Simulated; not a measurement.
# H_i (8-fold void) in Al2O3 (R-3c), charge −1

Aim: the structure, spin and electronic states of H_i (8-fold void) in Al2O3 (R-3c) with charge −1. The model is a cell of 80 host atoms with 1 H put in.

Program: an electronic-structure code. Level of theory: plane-wave PAW DFT, PBEsol; relaxation and single points of a defect supercell at fixed charge in a uniform background. Results are calculated unless marked as measured.

## 1. Starting point

The cell holds 81 atoms: 32 Al, 48 O and 1 H. Cell: a = 10.280 Å, b = 10.280 Å, c = 10.280 Å, α = 55.3°, β = 55.3°, γ = 55.3°. It derives from Al2O3 (space group R-3c). Nearest the centre at fractional (0.495, 0.496, 0.009): H81 at 0.00 Å, Al63 at 1.93 Å, Al12 at 1.93 Å, O47 at 1.93 Å, O10 at 1.93 Å, O59 at 1.98 Å, O28 at 1.99 Å, O75 at 2.04 Å. The cell carries charge −1.

Screening for the image-charge correction: ε∞ = (3.30, 3.30, 3.26), ε0 = (9.72, 9.72, 11.81), computed on the host (DFPT, PBEsol).

The cell's shortest repeat is 9.5 Å.

## 2. Relaxation, PBEsol

Each atom starts 0.08 Å or so off its site in a random direction. Forces are taken at one point at (¼, ¼, ¼). The cell holds 1 electron more than the neutral one, with a uniform background that keeps it neutral on the whole.

File qm1.relax/input.yaml:

```yaml
crystal:
  lattice:
    - [4.77386743, 2.75619364, 8.67653806]
    - [-4.77386743, 2.75619364, 8.67653806]
    - [0.0, -5.51238729, 8.67653806]
  atoms:
    - { symbol: Al, position: [0.32396044, 0.32396044, 0.32396044] }
    - { symbol: Al, position: [0.42603956, 0.42603956, 0.42603956] }
    - { symbol: Al, position: [0.07396044, 0.07396044, 0.07396044] }
    - { symbol: Al, position: [0.17603956, 0.17603956, 0.17603956] }
    - { symbol: O, position: [0.22207012, 0.02792988, 0.375] }
    - { symbol: O, position: [0.47207012, 0.125, 0.27792988] }
    - { symbol: O, position: [0.02792988, 0.375, 0.22207012] }
    - { symbol: O, position: [0.375, 0.22207012, 0.02792988] }
    - { symbol: O, position: [0.125, 0.27792988, 0.47207012] }
    - { symbol: O, position: [0.27792988, 0.47207012, 0.125] }
    - { symbol: Al, position: [0.32396044, 0.32396044, 0.82396044] }
    - { symbol: Al, position: [0.42603956, 0.42603956, 0.92603956] }
    - { symbol: Al, position: [0.07396044, 0.07396044, 0.57396044] }
    - { symbol: Al, position: [0.17603956, 0.17603956, 0.67603956] }
    - { symbol: O, position: [0.22207012, 0.02792988, 0.875] }
    - { symbol: O, position: [0.47207012, 0.125, 0.77792988] }
    - { symbol: O, position: [0.02792988, 0.375, 0.72207012] }
    - { symbol: O, position: [0.375, 0.22207012, 0.52792988] }
    - { symbol: O, position: [0.125, 0.27792988, 0.97207012] }
    - { symbol: O, position: [0.27792988, 0.47207012, 0.625] }
    - { symbol: Al, position: [0.32396044, 0.82396044, 0.32396044] }
    - { symbol: Al, position: [0.42603956, 0.92603956, 0.42603956] }
    - { symbol: Al, position: [0.07396044, 0.57396044, 0.07396044] }
    - { symbol: Al, position: [0.17603956, 0.67603956, 0.17603956] }
    - { symbol: O, position: [0.22207012, 0.52792988, 0.375] }
    - { symbol: O, position: [0.47207012, 0.625, 0.27792988] }
    - { symbol: O, position: [0.02792988, 0.875, 0.22207012] }
    - { symbol: O, position: [0.375, 0.72207012, 0.02792988] }
    - { symbol: O, position: [0.125, 0.77792988, 0.47207012] }
    - { symbol: O, position: [0.27792988, 0.97207012, 0.125] }
    - { symbol: Al, position: [0.32396044, 0.82396044, 0.82396044] }
    - { symbol: Al, position: [0.42603956, 0.92603956, 0.92603956] }
    - { symbol: Al, position: [0.07396044, 0.57396044, 0.57396044] }
    - { symbol: Al, position: [0.17603956, 0.67603956, 0.67603956] }
    - { symbol: O, position: [0.22207012, 0.52792988, 0.875] }
    - { symbol: O, position: [0.47207012, 0.625, 0.77792988] }
    - { symbol: O, position: [0.02792988, 0.875, 0.72207012] }
    - { symbol: O, position: [0.375, 0.72207012, 0.52792988] }
    - { symbol: O, position: [0.125, 0.77792988, 0.97207012] }
    - { symbol: O, position: [0.27792988, 0.97207012, 0.625] }
    - { symbol: Al, position: [0.82396044, 0.32396044, 0.32396044] }
    - { symbol: Al, position: [0.92603956, 0.42603956, 0.42603956] }
    - { symbol: Al, position: [0.57396044, 0.07396044, 0.07396044] }
    - { symbol: Al, position: [0.67603956, 0.17603956, 0.17603956] }
    - { symbol: O, position: [0.72207012, 0.02792988, 0.375] }
    - { symbol: O, position: [0.97207012, 0.125, 0.27792988] }
    - { symbol: O, position: [0.52792988, 0.375, 0.22207012] }
    - { symbol: O, position: [0.875, 0.22207012, 0.02792988] }
    - { symbol: O, position: [0.625, 0.27792988, 0.47207012] }
    - { symbol: O, position: [0.77792988, 0.47207012, 0.125] }
    - { symbol: Al, position: [0.82396044, 0.32396044, 0.82396044] }
    - { symbol: Al, position: [0.92603956, 0.42603956, 0.92603956] }
    - { symbol: Al, position: [0.57396044, 0.07396044, 0.57396044] }
    - { symbol: Al, position: [0.67603956, 0.17603956, 0.67603956] }
    - { symbol: O, position: [0.72207012, 0.02792988, 0.875] }
    - { symbol: O, position: [0.97207012, 0.125, 0.77792988] }
    - { symbol: O, position: [0.52792988, 0.375, 0.72207012] }
    - { symbol: O, position: [0.875, 0.22207012, 0.52792988] }
    - { symbol: O, position: [0.625, 0.27792988, 0.97207012] }
    - { symbol: O, position: [0.77792988, 0.47207012, 0.625] }
    - { symbol: Al, position: [0.82396044, 0.82396044, 0.32396044] }
    - { symbol: Al, position: [0.92603956, 0.92603956, 0.42603956] }
    - { symbol: Al, position: [0.57396044, 0.57396044, 0.07396044] }
    - { symbol: Al, position: [0.67603956, 0.67603956, 0.17603956] }
    - { symbol: O, position: [0.72207012, 0.52792988, 0.375] }
    - { symbol: O, position: [0.97207012, 0.625, 0.27792988] }
    - { symbol: O, position: [0.52792988, 0.875, 0.22207012] }
    - { symbol: O, position: [0.875, 0.72207012, 0.02792988] }
    - { symbol: O, position: [0.625, 0.77792988, 0.47207012] }
    - { symbol: O, position: [0.77792988, 0.97207012, 0.125] }
    - { symbol: Al, position: [0.82396044, 0.82396044, 0.82396044] }
    - { symbol: Al, position: [0.92603956, 0.92603956, 0.92603956] }
    - { symbol: Al, position: [0.57396044, 0.57396044, 0.57396044] }
    - { symbol: Al, position: [0.67603956, 0.67603956, 0.67603956] }
    - { symbol: O, position: [0.72207012, 0.52792988, 0.875] }
    - { symbol: O, position: [0.97207012, 0.625, 0.77792988] }
    - { symbol: O, position: [0.52792988, 0.875, 0.72207012] }
    - { symbol: O, position: [0.875, 0.72207012, 0.52792988] }
    - { symbol: O, position: [0.625, 0.77792988, 0.97207012] }
    - { symbol: O, position: [0.77792988, 0.97207012, 0.625] }
    - { symbol: H, position: [0.494839, 0.495925, 0.009237] }
  host:
    repeats: [2, 2, 2]
    atoms:
      - { symbol: Al, position: [0.64792089, 0.64792089, 0.64792089] }
      - { symbol: Al, position: [0.85207911, 0.85207911, 0.85207911] }
      # ... 8 more atoms of the perfect host
total_charge: -1
basis:
  ecutwfc: 420
  xc_grid: 2
hamiltonian:
  xc: pbesol
kpoints:
  mp_grid: { grid: [1, 1, 1], shift: [0.25, 0.25, 0.25] }
scf:
  occupations: { method: fixed }
  max_iter: 60
output:
  forces: true
  charged_corrections:
    epsilon: [3.3, 3.3, 3.26]
    static_epsilon: [9.72, 9.72, 11.81]
    defect_position: [0.494839, 0.495925, 0.009237]
relax:
  f_tol: 0.01
  max_steps: 80
  random_displacement: { amplitude: 0.08, seed: 4057 }
checkpoint:
  write: "../qm1.relax.run"
  compress: false
  write_wavefunctions: true
  write_every: 100000
```

Command:

```bash
$ dft run input.yaml --threads 2 --pin off --max-ram 3768MiB --backend cpu --events-out ev --progress --plain --runs-dir out
```

Numbers of over 12 decimals in the logs are rounded to 6 here.

Output:

```text
[... repeated set-up lines and file paths are left out, and long positions are rounded to six places ...]
Engine: dft, aarch64-unknown-linux-gnu
Pseudopotentials: kind: paw
Pseudopotential: Al, paw, valence charge 3, recommended cutoff 420 eV (normal), Al.paw
Pseudopotential: O, paw, valence charge 6, recommended cutoff 420 eV (normal), O.paw
Pseudopotential: H, paw, valence charge 1, recommended cutoff 420 eV (normal), H.paw
Functional definition: PBEsol
  exchange = pbesol_x
  correlation = pbesol_c
Crystal: 81 atoms, lattice volume = 684.980 Å³
Basis set: ecut = 420 eV, 13367 PW (Γ), exchange–correlation on 144×144×144 points (8 copies of the dense FFT grid, shifted against one another)
Bands: 274, of which v1, the nominal top of the filled ones, is band 193 counted from 1 (192 counted from 0)
Symmetry: 1 space group operations
k-points: 1
Non-local potential: Al, projectors of the file, l = 0: 2, l = 1: 2, l = 2: 1
Non-local potential: O, projectors of the file, l = 0: 2, l = 1: 2, l = 2: 1
Non-local potential: H, projectors of the file, l = 0: 2, l = 1: 1
PAW form: soft (Blöchl's): semilocal exchange-correlation on the pseudo side does not see the compensation charge
PAW frozen core: Al, regenerated for the run's functional, and the local potential with it (the file was generated under x = pbe(κ = 0.804, μ = 0.219515), c = pbe(β = 0.066725))
PAW frozen core: O, regenerated for the run's functional, and the local potential with it (the file was generated under x = pbe(κ = 0.804, μ = 0.219515), c = pbe(β = 0.066725))
PAW one-centre angular grid: Al, 110 points (default); XC on 64 Gauss nodes
PAW one-centre angular grid: O, 110 points (default); XC on 64 Gauss nodes
PAW one-centre angular grid: H, 110 points (default); XC on 64 Gauss nodes
Initial density: superposition of atomic densities (neutral atoms scaled as one to the charged cell's electrons: chi_scale 0, normalization atom), corrected by the library's trained network
Initial wavefunctions: pseudopotential atomic-orbital guess
Functional: x = pbesol(κ = 0.804, μ = 0.123457), c = pbesol(β = 0.046)
SCF iter   1: F=—  HF=-43827.057131 eV  |F-HF|=—  |Δ(HF+E_count)|=         —  Δρ=2.95e-2  dr2=8.26e0  ethr=1.77e-3  ⟨swp⟩=5.0  Hψ=883  notcnv=0  defer=79
preconditioner: auto → Resta (q_TF=auto, 2.480 Å⁻¹)  ε∞=3.6  [insulator: Δε(μ)=2.575 eV  Ē_g=17.277 eV  n_scr=174 (ndim 8)  ℏωp=27.9 eV  f_vac=0.000  ε∞_Penn≈3.6]
SCF iter   2: F=—  HF=-43824.760799 eV  |F-HF|=—  |Δ(HF+E_count)|=    2.30e0  Δρ=6.46e-3  dr2=3.69e-1  ethr=1.77e-3  ⟨swp⟩=4.0  Hψ=464  notcnv=0  defer=79
SCF iter   3: F=—  HF=-43824.707567 eV  |F-HF|=—  |Δ(HF+E_count)|=   5.32e-2  Δρ=4.45e-3  dr2=1.52e-1  ethr=9.55e-5  ⟨swp⟩=3.0  Hψ=319  notcnv=0  defer=79
SCF iter   4: F=—  HF=-43824.695703 eV  |F-HF|=—  |Δ(HF+E_count)|=   1.19e-2  Δρ=1.67e-3  dr2=2.49e-2  ethr=3.95e-5  ⟨swp⟩=2.0  Hψ=285  notcnv=0  defer=79
SCF iter   5: F=—  HF=-43824.694037 eV  |F-HF|=—  |Δ(HF+E_count)|=   1.67e-3  Δρ=1.25e-3  dr2=6.99e-3  ethr=6.44e-6  ⟨swp⟩=2.0  Hψ=361  notcnv=0  defer=79
SCF iter   6: F=—  HF=-43824.692821 eV  |F-HF|=—  |Δ(HF+E_count)|=   1.22e-3  Δρ=4.98e-4  dr2=1.25e-3  ethr=1.81e-6  ⟨swp⟩=2.0  Hψ=348  notcnv=0  defer=79
SCF iter   7: F=—  HF=-43824.693110 eV  |F-HF|=—  |Δ(HF+E_count)|=   2.89e-4  Δρ=1.09e-4  dr2=8.62e-5  ethr=3.23e-7  ⟨swp⟩=3.0  Hψ=456  notcnv=0  defer=78
SCF iter   8: F=—  HF=-43824.693100 eV  |F-HF|=—  |Δ(HF+E_count)|=   1.05e-5  Δρ=4.06e-5  dr2=2.34e-5  ethr=2.23e-8  ⟨swp⟩=2.0  Hψ=348  notcnv=0  defer=78
SCF iter   9: F=—  HF=-43824.693097 eV  |F-HF|=—  |Δ(HF+E_count)|=   2.09e-6  Δρ=1.52e-5  dr2=3.49e-6  ethr=6.07e-9  ⟨swp⟩=2.0  Hψ=202  notcnv=0  defer=78
SCF iter  10: F=-43824.693097 eV  HF=-43824.693097 eV  |F-HF|=3.31e-7  |Δ(HF+E_count)|=   3.21e-7  Δρ=5.13e-6  dr2=3.93e-7  ethr=6.48e-10  ⟨swp⟩=3.0  Hψ=587  notcnv=0
SCF 1 converged in 10 iterations: F = -43824.693097 eV  dr2 = 3.93e-7
  greatest PAW one-centre occupation: 0.866 electrons in one spin orbital (limit 2), on the O atom at site 74 (counted from 0), in its partial waves of l = 0
relax step   1: F+E_penalty+E_count = -43824.69309676 eV  Δ(F+E_penalty+E_count) = +0.000e0 eV  max|allowed force component| = 3.483e0 eV/Å  Δτ_max = 0.0000 Å  (10 SCF iters, dr2 threshold 2.50e-6 eV, accepted)
[... the SCF cycles and remarks between the steps are left out from here to the last step ...]
relax step   2: F+E_penalty+E_count = -43828.86576414 eV  Δ(F+E_penalty+E_count) = -4.173e0 eV  max|allowed force component| = 2.996e0 eV/Å  Δτ_max = 0.1166 Å  (6 SCF iters, dr2 threshold 1.00e-4 eV, accepted)
relax step   3: F+E_penalty+E_count = -43831.25093710 eV  Δ(F+E_penalty+E_count) = -2.385e0 eV  max|allowed force component| = 7.225e-1 eV/Å  Δτ_max = 0.1941 Å  (6 SCF iters, dr2 threshold 1.00e-4 eV, accepted)
relax step   4: F+E_penalty+E_count = -43831.52838386 eV  Δ(F+E_penalty+E_count) = -2.774e-1 eV  max|allowed force component| = 1.889e-1 eV/Å  Δτ_max = 0.0327 Å  (5 SCF iters, dr2 threshold 3.26e-5 eV, accepted)
relax step   5: F+E_penalty+E_count = -43831.57092370 eV  Δ(F+E_penalty+E_count) = -4.254e-2 eV  max|allowed force component| = 3.244e-2 eV/Å  Δτ_max = 0.0248 Å  (6 SCF iters, dr2 threshold 2.23e-6 eV, accepted)
SCF iter   1: F=—  HF=-43831.571017 eV  |F-HF|=—  |Δ(HF+E_count)|=         —  Δρ=2.10e-4  dr2=2.76e-4  ethr=7.31e-7  ⟨swp⟩=4.0  Hψ=535  notcnv=0  defer=79
SCF iter   2: F=—  HF=-43831.570941 eV  |F-HF|=—  |Δ(HF+E_count)|=   7.55e-5  Δρ=1.11e-4  dr2=7.52e-5  ethr=7.16e-8  ⟨swp⟩=2.0  Hψ=283  notcnv=0  defer=78
SCF iter   3: F=—  HF=-43831.571430 eV  |F-HF|=—  |Δ(HF+E_count)|=   4.88e-4  Δρ=3.87e-5  dr2=7.07e-6  ethr=1.95e-8  ⟨swp⟩=2.0  Hψ=345  notcnv=0  defer=74
SCF iter   4: F=—  HF=-43831.571428 eV  |F-HF|=—  |Δ(HF+E_count)|=   1.78e-6  Δρ=9.04e-6  dr2=3.89e-7  ethr=1.83e-9  ⟨swp⟩=3.0  Hψ=375  notcnv=0  defer=74
SCF iter   5: F=-43831.571428 eV  HF=-43831.571428 eV  |F-HF|=1.58e-8  |Δ(HF+E_count)|=   4.46e-8  Δρ=2.13e-6  dr2=2.44e-8  ethr=2.59e-11  ⟨swp⟩=4.0  Hψ=777  notcnv=0
SCF 6 converged in 5 iterations: F = -43831.571428 eV  dr2 = 2.44e-8
relax step   6: F+E_penalty+E_count = -43831.57142773 eV  Δ(F+E_penalty+E_count) = -5.040e-4 eV  max|allowed force component| = 2.017e-3 eV/Å  Δτ_max = 0.0032 Å  (5 SCF iters, accepted)
NSCF: frozen V_eff on 1 k-points
the band table was solved once a step of the walk had ended and its energy, with any forces and stress, was formed, with the checks that follow a solve (1434 applications of the Hamiltonian). They found nothing against the state; [...]
SCF converged after 5 iterations
Free energy (F): -43831.571428 eV
Harris-Foulkes:  -43831.571428 eV  (|F-HF|=1.58e-8)
Internal energy: -43831.571428 eV  (E = F + TS)
E sigma→0 (E₀):  -43831.571428 eV
Fermi energy:    10.370014 eV
--- Per-component energies (eV) ---
  E_band       = 495.055985
  E_kinetic    = 9466.338344
  E_local      = -15803.299978  (includes V_loc(G=0)·N_el)
  E_nonlocal   = 2617.885635
  E_hartree    = 5825.592126
  E_xc         = -4868.175209
  E_vxc        = -5568.872289  (∫ρ·V_xc dr)
  E_paw        = -21897.703353  (= ΣΔE_a)
  E_vpaw       = -1868.300064  (= ΣTr[D̂ρ^β])
  E_aug_tail   = 0.119933  (compensation charges beyond the density's cutoff)
  E_ewald      = -19174.635195
  E_core_change = 2.306268  (= ΣΔE_core)
  E_smearing   = -0.000000  (= −TS)
  E_closure    = 0.000000  (closes the sum)
  E_deformation_potential = -18.625975  (in the stress; not in F)
  Σ components = -43831.571428   (vs F -43831.571428, Δ=0.00e0)
--- Forces (eV/Å), atoms counted from 1 ---
  atom   1  Al    -0.00029955    -0.00089705    -0.00042812
  atom   2  Al     0.00052535     0.00028930    -0.00017416
  [... 7 atoms left out ...]
  atom  10  O      0.00115474     0.00018248    -0.00052215
  [... 1 atom left out ...]
  atom  12  Al     0.00027508    -0.00035383    -0.00162524
  [... 15 atoms left out ...]
  atom  28  O      0.00094562    -0.00093845     0.00000042
  [... 7 atoms left out ...]
  atom  36  O      0.00009230    -0.00125897    -0.00039905
  [... 10 atoms left out ...]
  atom  47  O     -0.00081809     0.00127340     0.00019091
  [... 11 atoms left out ...]
  atom  59  O     -0.00095033    -0.00042823    -0.00053082
  [... 3 atoms left out ...]
  atom  63  Al    -0.00072151     0.00010154     0.00201717
  [... 11 atoms left out ...]
  atom  75  O     -0.00002706    -0.00116037     0.00103194
  [... 5 atoms left out ...]
  atom  81  H      0.00014362     0.00008887    -0.00014140
  max |Σ_I F_I| component: 9.81e-6 eV/Å
--- Charged-cell corrections in eV (Makov–Payne, q = -1.000 e, ε = [9.720, 9.720, 11.810]) ---
  F (periodic)     = -43831.571428  (uncorrected; the corrections below are reported, never added to it)
  E_corr1          = +0.227441  (monopole, q²α_M/2ε̄L, of the cell on which ε is isotropic)
  F Makov-Payne    = -43831.343987  (F + E_corr1; no measured alignment; for a localised charge, not one spread in a band: unchecked)
  no potential alignment in this run, which stands beside a crystal: run the host's input off dft write-host-input, and read the two finished runs by dft place-levels (neither reads a slab, a wire or a sheet, whose cell leaves a vacuum)
--- Band table (eV) ---
  k-point 0: bands = ["-11.5156", "-10.9941", "-10.5571", "-10.5570", [... 266 left out ...] "20.6181", "20.6278", "20.7162", "20.7162"]
--- Relaxed structure (6 steps of the walk, 6 accepted, 0 SCFs on fresh bases) ---
  F+E_penalty+E_count = -43831.57142773 eV   max|allowed force component| = 2.017e-3 eV/Å
  atoms:
    - { symbol: Al, position: [0.321786, 0.322380, 0.328599] }
    - { symbol: Al, position: [0.425571, 0.425832, 0.428535] }
    [... 7 atoms left out ...]
    - { symbol: O, position: [0.259405, 0.469109, 0.139606] }
    [... 1 atom left out ...]
    - { symbol: Al, position: [0.433899, 0.435977, 0.936631] }
    [... 15 atoms left out ...]
    - { symbol: O, position: [0.359415, 0.738948, 0.031977] }
    [... 7 atoms left out ...]
    - { symbol: O, position: [0.467041, 0.638941, 0.762139] }
    [... 10 atoms left out ...]
    - { symbol: O, position: [0.529250, 0.361470, 0.239624] }
    [... 11 atoms left out ...]
    - { symbol: O, position: [0.636869, 0.261478, 0.969771] }
    [... 3 atoms left out ...]
    - { symbol: Al, position: [0.562388, 0.564445, 0.065122] }
    [... 11 atoms left out ...]
    - { symbol: O, position: [0.736874, 0.531321, 0.862140] }
    [... 5 atoms left out ...]
    - { symbol: H, position: [0.498138, 0.500208, 0.000888] }
```

It took 83 s on 2 threads of Arm Neoverse V2, shared host; peak memory 1.4 GiB; 2.7 min of CPU time.

Relaxation path:

| step | energy less that of the first step (eV) | largest force component (eV/Å) |
| --- | --- | --- |
| 1 | 0.0000 | 3.4829 |
| 2 | -4.1727 | 2.9965 |
| 3 | -6.5578 | 0.7225 |
| 4 | -6.8353 | 0.1889 |
| 5 | -6.8778 | 0.0324 |
| 6 | -6.8783 | 0.0020 |

The atoms that moved most (Å, from the sites as typed, ahead of the random displacement, the mean shift of all atoms taken out):

| atom | dx | dy | dz | length |
| --- | --- | --- | --- | --- |
| Al12 | 0.000 | -0.001 | 0.253 | 0.253 |
| Al63 | 0.000 | -0.001 | -0.253 | 0.253 |
| O47 | 0.081 | -0.122 | 0.053 | 0.156 |
| O10 | -0.064 | -0.131 | -0.053 | 0.156 |
| O28 | -0.145 | -0.010 | 0.053 | 0.155 |
| O59 | 0.145 | 0.008 | -0.053 | 0.155 |
| O36 | -0.081 | 0.120 | -0.053 | 0.154 |
| O75 | 0.064 | 0.129 | 0.053 | 0.154 |

The largest force component ends at 0.0020 eV/Å, within the tolerance of 0.01 eV/Å. The energy fell by 6.88 eV, counted from the randomly displaced start.

Neighbours of H81 at the end:

| atom | distance (Å) |
| --- | --- |
| Al63 | 1.672 |
| Al12 | 1.672 |
| O10 | 2.134 |
| O28 | 2.134 |
| O59 | 2.134 |
| O75 | 2.134 |
| O47 | 2.134 |
| O36 | 2.134 |

(Part 1 of 3 ends here.)

[Logs are printed without paths, hosts, clocks, repeated set-up lines and the standing remarks that a program may print on its own settings, such as how far it seeks lower states.]

[Hosts, paths, dates, database ids (printed as entryN), source tags and the programs' standing remarks are cut or masked in the printed files.]

[A defect's name tells the site on which it was built; relaxed atoms can leave that site.]

[For some hosts the program warned that the k-mesh of the response run may be too coarse for force constants and the static dielectric constant; such warnings are not shown here.]
